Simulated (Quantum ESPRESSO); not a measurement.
# GaP (F-43m): functionals and potentials for phonons, part 3 of 6

Aim: how far do the phonons of GaP (F-43m) hang on the functional and the potentials?

Quantum ESPRESSO 7.5; DFT LDA, scalar-relativistic, plane waves, PseudoDojo norm-conserving pseudopotentials.

So far, gap on the k-mesh (eV): step 2 (a probe with smearing) 1.50; step 3 (relaxing the cell and atoms) 1.41; step 4 (ground state) 1.39; step 8 (relaxation, PBE, PseudoDojo NC) 1.56.

**10. Zone-centre response, PBE, PseudoDojo NC**

Level of this step: DFT PBE, scalar-relativistic, plane waves, PseudoDojo norm-conserving pseudopotentials (Quantum ESPRESSO).

It starts from a fresh copy of the ground state of step 9.

File ph.in:

```
phonons
&INPUTPH
  prefix = 'x'
  outdir = './tmp'
  fildyn = 'g.dyn'
  tr2_ph = 1.0d-18
  epsil  = .true.
/
0.000000000000 0.000000000000 0.000000000000
```

Launch:

```
OMP_NUM_THREADS=1 mpirun -n 4 ph.x -nk 4 -in ph.in > ph.out
```

Output:

```text
[banners, grids, parts of the stress and lines that vanish by symmetry left out]
[banner, memory and clock lines left out]
Program PHONON v.7.5

[...]
Exchange-correlation= PBE
                           (   1   4   3   4   0   0   0)
[...]
kinetic-energy cut-off    =      80.0000  Ry
     charge density cut-off    =     320.0000  Ry
     convergence threshold     =      1.0E-18
[...]
Exchange-correlation= PBE
                           (   1   4   3   4   0   0   0)
[...]
q = (   0.0000000   0.0000000   0.0000000 )
     25 Sym.Ops. (with q -> -q+G )
     G cutoff =  878.2804  (  27317 G-vectors)     FFT grid: ( 45, 45, 45)
     number of k points=    72
[...]
Mode symmetry, T_d (-43m)  point group:
[...]
Dielectric constant
[...]
End of electric fields calculation
          Dielectric constant in cartesian axis
          (      10.849590975      -0.000000000       0.000000000 )
[...]
Ey  (        0.00000        2.19992        0.00000 )
      Ez  (        0.00000        0.00000        2.19992 )
           atom    2  P     Mean Z*:       -2.21031
      Ex  (       -2.21031        0.00000       -0.00000 )
      Ey  (        0.00000       -2.21031        0.00000 )
      Ez  (        0.00000        0.00000       -2.21031 )
          Effective charges Sum: Mean:       -0.01039
[...]
Effective charges (d Force / dE) in cartesian axis with asr applied:
           atom    1  Ga    Mean Z*:        2.20511
[...]
atom    2  P     Mean Z*:       -2.20511
[...]
q = (    0.000000000   0.000000000   0.000000000 )
[...]
freq (    1) =       0.091607 [THz] =       3.055685 [cm-1]
     freq (    2) =       0.091607 [THz] =       3.055685 [cm-1]
     freq (    3) =       0.091607 [THz] =       3.055685 [cm-1]
     freq (    4) =      10.335760 [THz] =     344.763845 [cm-1]
     freq (    5) =      10.335760 [THz] =     344.763845 [cm-1]
     freq (    6) =      10.335760 [THz] =     344.763845 [cm-1]
[...]
Mode symmetry, T_d (-43m)  point group:
     freq (   1-   3) =          3.1  [cm-1]   --> T_2  G_15 P_4   I+R
     freq (   4-   6) =        344.8  [cm-1]   --> T_2  G_15 P_4   I+R
```

The job ended after 8.1 min (4 MPI ranks of Arm Neoverse V1, shared host; 32 min of CPU time).

Numbers from this step:

| Quantity | Value |
| --- | --- |
| miss of the charge sum rule | 0.01039 e |
| largest acoustic frequency at the zone centre before the sum rule | 3.06 cm⁻¹ |
| highest optical zone-centre mode (no LO-TO term) | 344.8 cm⁻¹ |
| lowest optical zone-centre mode | 344.8 cm⁻¹ |
| mean high-frequency dielectric constant | 10.85 |
| largest Born charge in size (third of the trace) | 2.210 e |

Born charge (rows field, columns displacement), before the sum rule (e), principal values of the symmetric part by kind of site:

```tsv
atom	atoms with these values	low	middle	high	mean
Ga1	1	2.20	2.20	2.20	2.20
P2	1	-2.21	-2.21	-2.21	-2.21
```

In full for P2:

```
-2.21  0.00  0.00
 0.00 -2.21  0.00
 0.00  0.00 -2.21
```

The acoustic modes at Γ come out as far as 3.1 cm⁻¹ from zero, where they should vanish, a small numerical error; the Born charges miss their sum rule by 0.010 e, which is good.

**11. Modes with the sum rule, PBE, PseudoDojo NC**

File dynmat.in:

```
&INPUT
  fildyn = 'g.dyn'
  asr    = 'simple'
  fileig = 'dynmat.eig'
  lperm  = .true.
/
```

Launch:

```
dynmat.x -in dynmat.in > dynmat.out
```

Output:

```text
[banners, grids, parts of the stress and lines that vanish by symmetry left out]
[banner, memory and clock lines left out]
Program DYNMAT v.7.5

     Reading Dynamical Matrix from file g.dyn
     ...Force constants read
     ...epsilon and Z* read
     A direction for q was not specified:TO-LO splitting will be absent

     Polarizability (A^3 units)
     multiply by 0.233470 for Clausius-Mossotti correction
        32.750368    0.000000    0.000000
        -0.000000   32.750368   -0.000000
[...]
IR activities are in (D/A)^2/amu units

# mode   [cm-1]    [THz]      IR
    1     -0.00   -0.0000    0.0000
    2      0.00    0.0000    0.0000
    3      0.00    0.0000    0.0000
    4    344.76   10.3357    5.2309
    5    344.76   10.3357    5.2309
    6    344.76   10.3357    5.2309

Electronic dielectric permittivity tensor (relative, adimensional)
[...]
... with zone-center polar mode contributions
[...]
0.000000   13.095977   -0.000000
        -0.000000   -0.000000   13.095977
```

Run time: 0.45 s. Hardware: 1 thread.

This step gave:

```
mean static dielectric constant : 13.10
```

Unit eigenvectors of the mass-weighted matrix after the sum rule; no LO-TO term. Modes at Γ, with each element's share of the kinetic energy:

```tsv
mode	frequency (cm⁻¹)	symmetry	Ga %	P %
1	0.0	acoustic	69	31
2	0.0	acoustic	69	31
3	0.0	acoustic	69	31
4	344.8	T2	31	69
5	344.8	T2	31	69
6	344.8	T2	31	69
```

With PBE and PseudoDojo NC the highest optical mode lies at 345 cm⁻¹, -5.6 % from the first level, in a cell 6.9 % larger.

**12. Check by a frozen phonon, PBE, PseudoDojo NC**

The atoms are moved along one mode, by 0.015 Å at most in any Cartesian component, and the restoring forces give its frequency without the response code: a check of the response kernel of this functional.

File frozen.in:

```
&CONTROL
  calculation = 'scf'
  prefix      = 'x'
  outdir      = './tmp'
  pseudo_dir  = './pseudo'
  tprnfor     = .true.
/
&SYSTEM
  ibrav       = 2
  celldm(1)   = 10.409299
  nat         = 2
  ntyp        = 2
  ecutwfc     = 80.0
  occupations = 'fixed'
  nbnd        = 11
/
&ELECTRONS
  conv_thr         = 1.0d-11
  mixing_beta      = 0.7
  electron_maxstep = 100
/
ATOMIC_SPECIES
 Ga     69.7230  Ga.upf
 P      30.9738  P.upf
ATOMIC_POSITIONS crystal
 Ga     0.001209713  -0.001209713   0.001209713
 P      0.247276868   0.252723132   0.247276868
K_POINTS automatic
 12 12 12 0 0 0
```

Launch:

```
OMP_NUM_THREADS=1 mpirun -n 4 pw.x -nk 4 -in frozen.in > frozen.out
```

Output:

```text
[banner, memory and clock lines left out]
Program PWSCF v.7.5

     G-vector sticks info

     bravais-lattice index     =            2
     lattice parameter (alat)  =      10.4093  a.u.
     unit-cell volume          =     281.9710 (a.u.)^3
     number of atoms/cell      =            2
     number of atomic types    =            2
     number of electrons       =        18.00
     number of Kohn-Sham states=           11
     kinetic-energy cutoff     =      80.0000  Ry
     charge density cutoff     =     320.0000  Ry
     scf convergence threshold =      1.0E-11
     mixing beta               =       0.7000
     number of iterations used =            8  plain     mixing
     Exchange-correlation= PBE
                           (   1   4   3   4   0   0   0)

     celldm(1)=  10.409299  celldm(2)=   0.000000  celldm(3)=   0.000000
     celldm(4)=   0.000000  celldm(5)=   0.000000  celldm(6)=   0.000000

     crystal axes: (cart. coord. in units of alat)
               a(1) = (  -0.500000   0.000000   0.500000 )
               a(2) = (   0.000000   0.500000   0.500000 )
               a(3) = (  -0.500000   0.500000   0.000000 )

     reciprocal axes: (cart. coord. in units 2 pi/alat)
               b(1) = ( -1.000000 -1.000000  1.000000 )
               b(2) = (  1.000000  1.000000  1.000000 )
               b(3) = ( -1.000000  1.000000 -1.000000 )

     PseudoPot. # 1 for Ga read from file:
     ./pseudo/Ga.upf
     Pseudo is Norm-conserving + core correction, Zval = 13.0
     Using radial grid of 1902 points,  6 beta functions with:
                l(1) =   0
                l(2) =   0
                l(3) =   1
                l(4) =   1
                l(5) =   2
                l(6) =   2

     PseudoPot. # 2 for P  read from file:
     ./pseudo/P.upf
     Pseudo is Norm-conserving + core correction, Zval =  5.0
     Using radial grid of 1298 points,  6 beta functions with:
                l(1) =   0
                l(2) =   0
                l(3) =   1
                l(4) =   1
                l(5) =   2
                l(6) =   2

     atomic species   valence    mass     pseudopotential
     Ga               13.00    69.72300     Ga( 1.00)
     P                 5.00    30.97380     P ( 1.00)

      4 Sym. Ops. (no inversion) found

   Cartesian axes

     site n.     atom                  positions (alat units)
         1        Ga     tau(   1) = (  -0.0012097   0.0000000   0.0000000  )
         2        P      tau(   2) = (  -0.2472769   0.2500000   0.2500000  )

     number of k points=   280

     Number of k-points >= 100: set verbosity='high' to print them.

     Dense  grid:    27317 G-vectors     FFT dimensions: (  45,  45,  45)

     Initial potential from superposition of free atoms

     starting charge      17.9972, renormalised to      18.0000
     Starting wfcs are   13 randomized atomic wfcs

     per-process dynamical memory:    64.4 Mb

     Self-consistent Calculation

     iteration #  1     ecut=    80.00 Ry     beta= 0.70
     Davidson diagonalization with overlap
     ethr =  1.00E-02,  avg # of iterations =  3.8

     Threshold (ethr) on eigenvalues was too large:
     Diagonalizing with lowered threshold

     Davidson diagonalization with overlap
     ethr =  3.97E-04,  avg # of iterations =  2.0

     total energy              =    -166.83874536 Ry
     estimated scf accuracy    <       0.07189770 Ry

     iteration #  2     ecut=    80.00 Ry     beta= 0.70
     Davidson diagonalization with overlap
     ethr =  3.99E-04,  avg # of iterations =  2.1

     total energy              =    -166.85500131 Ry
     estimated scf accuracy    <       0.01577602 Ry

     iteration #  3     ecut=    80.00 Ry     beta= 0.70
     Davidson diagonalization with overlap
     ethr =  8.76E-05,  avg # of iterations =  2.4

     total energy              =    -166.85802756 Ry
     estimated scf accuracy    <       0.00047024 Ry

     iteration #  4     ecut=    80.00 Ry     beta= 0.70
     Davidson diagonalization with overlap
     c_bands:  1 eigenvalues not converged
     ethr =  2.61E-06,  avg # of iterations =  5.8

     total energy              =    -166.85806231 Ry
     estimated scf accuracy    <       0.00004733 Ry

     iteration #  5     ecut=    80.00 Ry     beta= 0.70
     Davidson diagonalization with overlap
     ethr =  2.63E-07,  avg # of iterations =  2.1

     total energy              =    -166.85807214 Ry
     estimated scf accuracy    <       0.00000057 Ry

     iteration #  6     ecut=    80.00 Ry     beta= 0.70
     Davidson diagonalization with overlap
     ethr =  3.18E-09,  avg # of iterations =  4.8

     total energy              =    -166.85807271 Ry
     estimated scf accuracy    <       0.00000014 Ry

     iteration #  7     ecut=    80.00 Ry     beta= 0.70
     Davidson diagonalization with overlap
     ethr =  7.85E-10,  avg # of iterations =  2.0

     total energy              =    -166.85807274 Ry
     estimated scf accuracy    <          4.4E-09 Ry

     iteration #  8     ecut=    80.00 Ry     beta= 0.70
     Davidson diagonalization with overlap
     ethr =  2.45E-11,  avg # of iterations =  4.1

     total energy              =    -166.85807274 Ry
     estimated scf accuracy    <          1.7E-09 Ry

     iteration #  9     ecut=    80.00 Ry     beta= 0.70
     Davidson diagonalization with overlap
     ethr =  9.27E-12,  avg # of iterations =  2.0

     total energy              =    -166.85807274 Ry
     estimated scf accuracy    <          1.4E-10 Ry

     iteration # 10     ecut=    80.00 Ry     beta= 0.70
     Davidson diagonalization with overlap
     ethr =  7.79E-13,  avg # of iterations =  3.5

     total energy              =    -166.85807274 Ry
     estimated scf accuracy    <          2.9E-11 Ry

     iteration # 11     ecut=    80.00 Ry     beta= 0.70
     Davidson diagonalization with overlap
     ethr =  1.63E-13,  avg # of iterations =  1.4

     End of self-consistent calculation

     Number of k-points >= 100: set verbosity='high' to print the bands.

     highest occupied, lowest unoccupied level (ev):     7.2650    8.7522

!    total energy              =    -166.85807274 Ry
     estimated scf accuracy    <          5.5E-12 Ry

     The total energy is the sum of the following terms:
     one-electron contribution =     -78.20220868 Ry
     hartree contribution      =      52.80211395 Ry
     xc contribution           =     -45.99544241 Ry
     ewald contribution        =     -95.46253560 Ry

     convergence has been achieved in  11 iterations

     Forces acting on atoms (cartesian axes, Ry/au):

     atom    1 type  1   force =     0.00789519    0.00000000   -0.00000000
     atom    2 type  2   force =    -0.00789519   -0.00000000    0.00000000

     Total force =     0.011165     Total SCF correction =     0.000000

     XML data file, charge density, pseudopotentials, collected wavefunctions
```

Wall time 66 s (4 MPI ranks).

Read from the output:

| Property | Result |
| --- | --- |
| gap on the k-mesh | 1.487 eV |
| frequency from the forces | 344.7 cm⁻¹ |
| frequency from linear response | 344.8 cm⁻¹ |

The forces give 344.7 cm⁻¹ against 344.8 cm⁻¹ from linear response after the sum rule.

**13. Relaxation, PBE+D3(BJ), GBRV ultrasoft**

The potential files change with the level, under the same file names as before.

This step: DFT PBE+D3(BJ), scalar-relativistic, plane waves, GBRV ultrasoft pseudopotentials (Quantum ESPRESSO 7.5).

File relax.in:

```
&CONTROL
  calculation   = 'vc-relax'
  prefix        = 'x'
  outdir        = './tmp'
  pseudo_dir    = './pseudo'
  tprnfor       = .true.
  tstress       = .true.
  forc_conv_thr = 2.0d-05
  etot_conv_thr = 1.0d-07
  nstep         = 40
/
&SYSTEM
  ibrav           = 2
  celldm(1)       = 10.18089484
  nat             = 2
  ntyp            = 2
  ecutwfc         = 54
  ecutrho         = 324.0
  occupations     = 'fixed'
  nbnd            = 14
  vdw_corr        = 'grimme-d3'
  dftd3_version   = 4
  dftd3_threebody = .false.
/
&ELECTRONS
  conv_thr         = 1.0d-11
  mixing_beta      = 0.7
  electron_maxstep = 100
/
&IONS
/
&CELL
  press_conv_thr = 0.2
/
ATOMIC_SPECIES
 Ga     69.7230  Ga.upf
 P      30.9738  P.upf
ATOMIC_POSITIONS crystal
 Ga     0.000000000   0.000000000   0.000000000
 P      0.250000000   0.250000000   0.250000000
K_POINTS automatic
 10 10 10 0 0 0
```

Launch:

```
OMP_NUM_THREADS=1 mpirun -n 4 pw.x -nk 4 -in relax.in > relax.out
```

Output:

```text
[banners, grids, parts of the stress and lines that vanish by symmetry left out]
[banner, memory and clock lines left out]
Program PWSCF v.7.5

[...]
kinetic-energy cutoff     =      54.0000  Ry
     charge density cutoff     =     324.0000  Ry
     scf convergence threshold =      1.0E-11
[...]
energy convergence thresh.=      1.0E-07
     force convergence thresh. =      2.0E-05
     press convergence thresh. =      2.0E-01
     Exchange-correlation=  SLA  PW   PBX  PBC
                           (   1   4   3   4   0   0   0)
[...]
24 Sym. Ops. (no inversion) found
[...]
number of k points=    47
[...]
End of self-consistent calculation
[...]
highest occupied, lowest unoccupied level (ev):     8.1937    9.7422
!    total energy              =    -430.96917613 Ry
[...]
convergence has been achieved in  14 iterations
[...]
scf convergence threshold =      1.0E-13
[...]
press convergence thresh. =      2.0E-01
     Exchange-correlation=  SLA  PW   PBX  PBC
                           (   1   4   3   4   0   0   0)
[...]
24 Sym. Ops. (no inversion) found
[...]
number of k points=    47
[...]
c_bands:  1 eigenvalues not converged
     c_bands:  1 eigenvalues not converged
     c_bands:  1 eigenvalues not converged
[...]
End of self-consistent calculation
[...]
highest occupied, lowest unoccupied level (ev):     7.7634    9.3671
!    total energy              =    -430.97002215 Ry
[...]
convergence has been achieved in  20 iterations
[...]
atom    1 type  1   force =     0.00000000   -0.00000000    0.00000000
     atom    2 type  2   force =    -0.00000000    0.00000000   -0.00000000
     Total force =     0.000000     Total SCF correction =     0.000000
[...]
total   stress  (Ry/bohr**3)                   (kbar)     P=        0.20
[...]
XML data file, charge density, pseudopotentials, collected wavefunctions
```

Elapsed: 50 s, on 4 MPI ranks; 3.3 min of CPU time.

Relaxation path:

```tsv
step	energy less that of the first step (eV)	largest force (eV/Å)	pressure (GPa)	volume (Å³)
1	0.0000	0.0000	2.88	39.09
2	-0.0079	0.0000	1.51	39.67
3	-0.0110	0.0000	0.10	40.31
4	-0.0110	0.0000	0.00	40.35
5	-0.0110	0.0000	0.00	40.36
6	-0.0115	0.0000	0.02	40.36
```

```tsv
conventional cell, symmetrised	before	after	change
a (Å)	5.387	5.445	+1.1 %
b (Å)	5.387	5.445	+1.1 %
c (Å)	5.387	5.445	+1.1 %
volume (Å³/atom)	19.55	20.18	+3.2 %
```

The relaxed structure:

```
CELL_PARAMETERS angstrom
-2.72244 0.00000 2.72244
0.00000 2.72244 2.72244
-2.72244 2.72244 0.00000
ATOMIC_POSITIONS crystal
Ga 0.00000 0.00000 0.00000
P 0.25000 0.25000 0.25000
```

This step gave:

* volume per atom: 20.18 Å³
* pressure: 0.02 GPa
* gap on the k-mesh: 1.604 eV

The volume changes by +3.2 % from the cell with which this run began.

**14. Self-consistent run for the response, PBE+D3(BJ), GBRV ultrasoft**

File scf.in:

```
&CONTROL
  calculation = 'scf'
  prefix      = 'x'
  outdir      = './tmp'
  pseudo_dir  = './pseudo'
  tprnfor     = .true.
  tstress     = .true.
/
&SYSTEM
  ibrav           = 2
  celldm(1)       = 10.28931579
  nat             = 2
  ntyp            = 2
  ecutwfc         = 45.0
  ecutrho         = 270.0
  occupations     = 'fixed'
  nbnd            = 14
  vdw_corr        = 'grimme-d3'
  dftd3_version   = 4
  dftd3_threebody = .false.
/
&ELECTRONS
  conv_thr         = 1.0d-12
  mixing_beta      = 0.7
  electron_maxstep = 100
/
ATOMIC_SPECIES
 Ga     69.7230  Ga.upf
 P      30.9738  P.upf
ATOMIC_POSITIONS crystal
 Ga     0.000000000   0.000000000   0.000000000
 P      0.250000000   0.250000000   0.250000000
K_POINTS automatic
 12 12 12 0 0 0
```

Launch:

```
OMP_NUM_THREADS=1 mpirun -n 4 pw.x -nk 4 -in scf.in > scf.out
```

Output:

```text
[banners, grids, parts of the stress and lines that vanish by symmetry left out]
[banner, memory and clock lines left out]
Program PWSCF v.7.5

[...]
kinetic-energy cutoff     =      45.0000  Ry
     charge density cutoff     =     270.0000  Ry
     scf convergence threshold =      1.0E-12
[...]
Exchange-correlation=  SLA  PW   PBX  PBC
                           (   1   4   3   4   0   0   0)
[...]
24 Sym. Ops. (no inversion) found
[...]
number of k points=    72
[...]
End of self-consistent calculation
[...]
highest occupied, lowest unoccupied level (ev):     7.7634    9.3557
!    total energy              =    -430.96888611 Ry
[...]
convergence has been achieved in  15 iterations
[...]
atom    1 type  1   force =    -0.00000000    0.00000000   -0.00000000
     atom    2 type  2   force =    -0.00000000   -0.00000000   -0.00000000
     Total force =     0.000000     Total SCF correction =     0.000000
[...]
total   stress  (Ry/bohr**3)                   (kbar)     P=       -4.03
[...]
XML data file, charge density, pseudopotentials, collected wavefunctions
```

The job ended after 11 s (4 MPI ranks).

Read from the output:

```
pressure          : -0.403 GPa
gap on the k-mesh : 1.592 eV
```

(Continued in part 4 of 6.)

[Host names and launcher messages were left out of these logs when they were recorded.]

[Logs are printed without paths, hosts, clocks, repeated set-up lines and the standing remarks that a program may print on its own settings, such as how far it seeks lower states.]

[Hosts, paths, dates, database ids (printed as entryN), source tags and the programs' standing remarks are cut or masked in the printed files.]
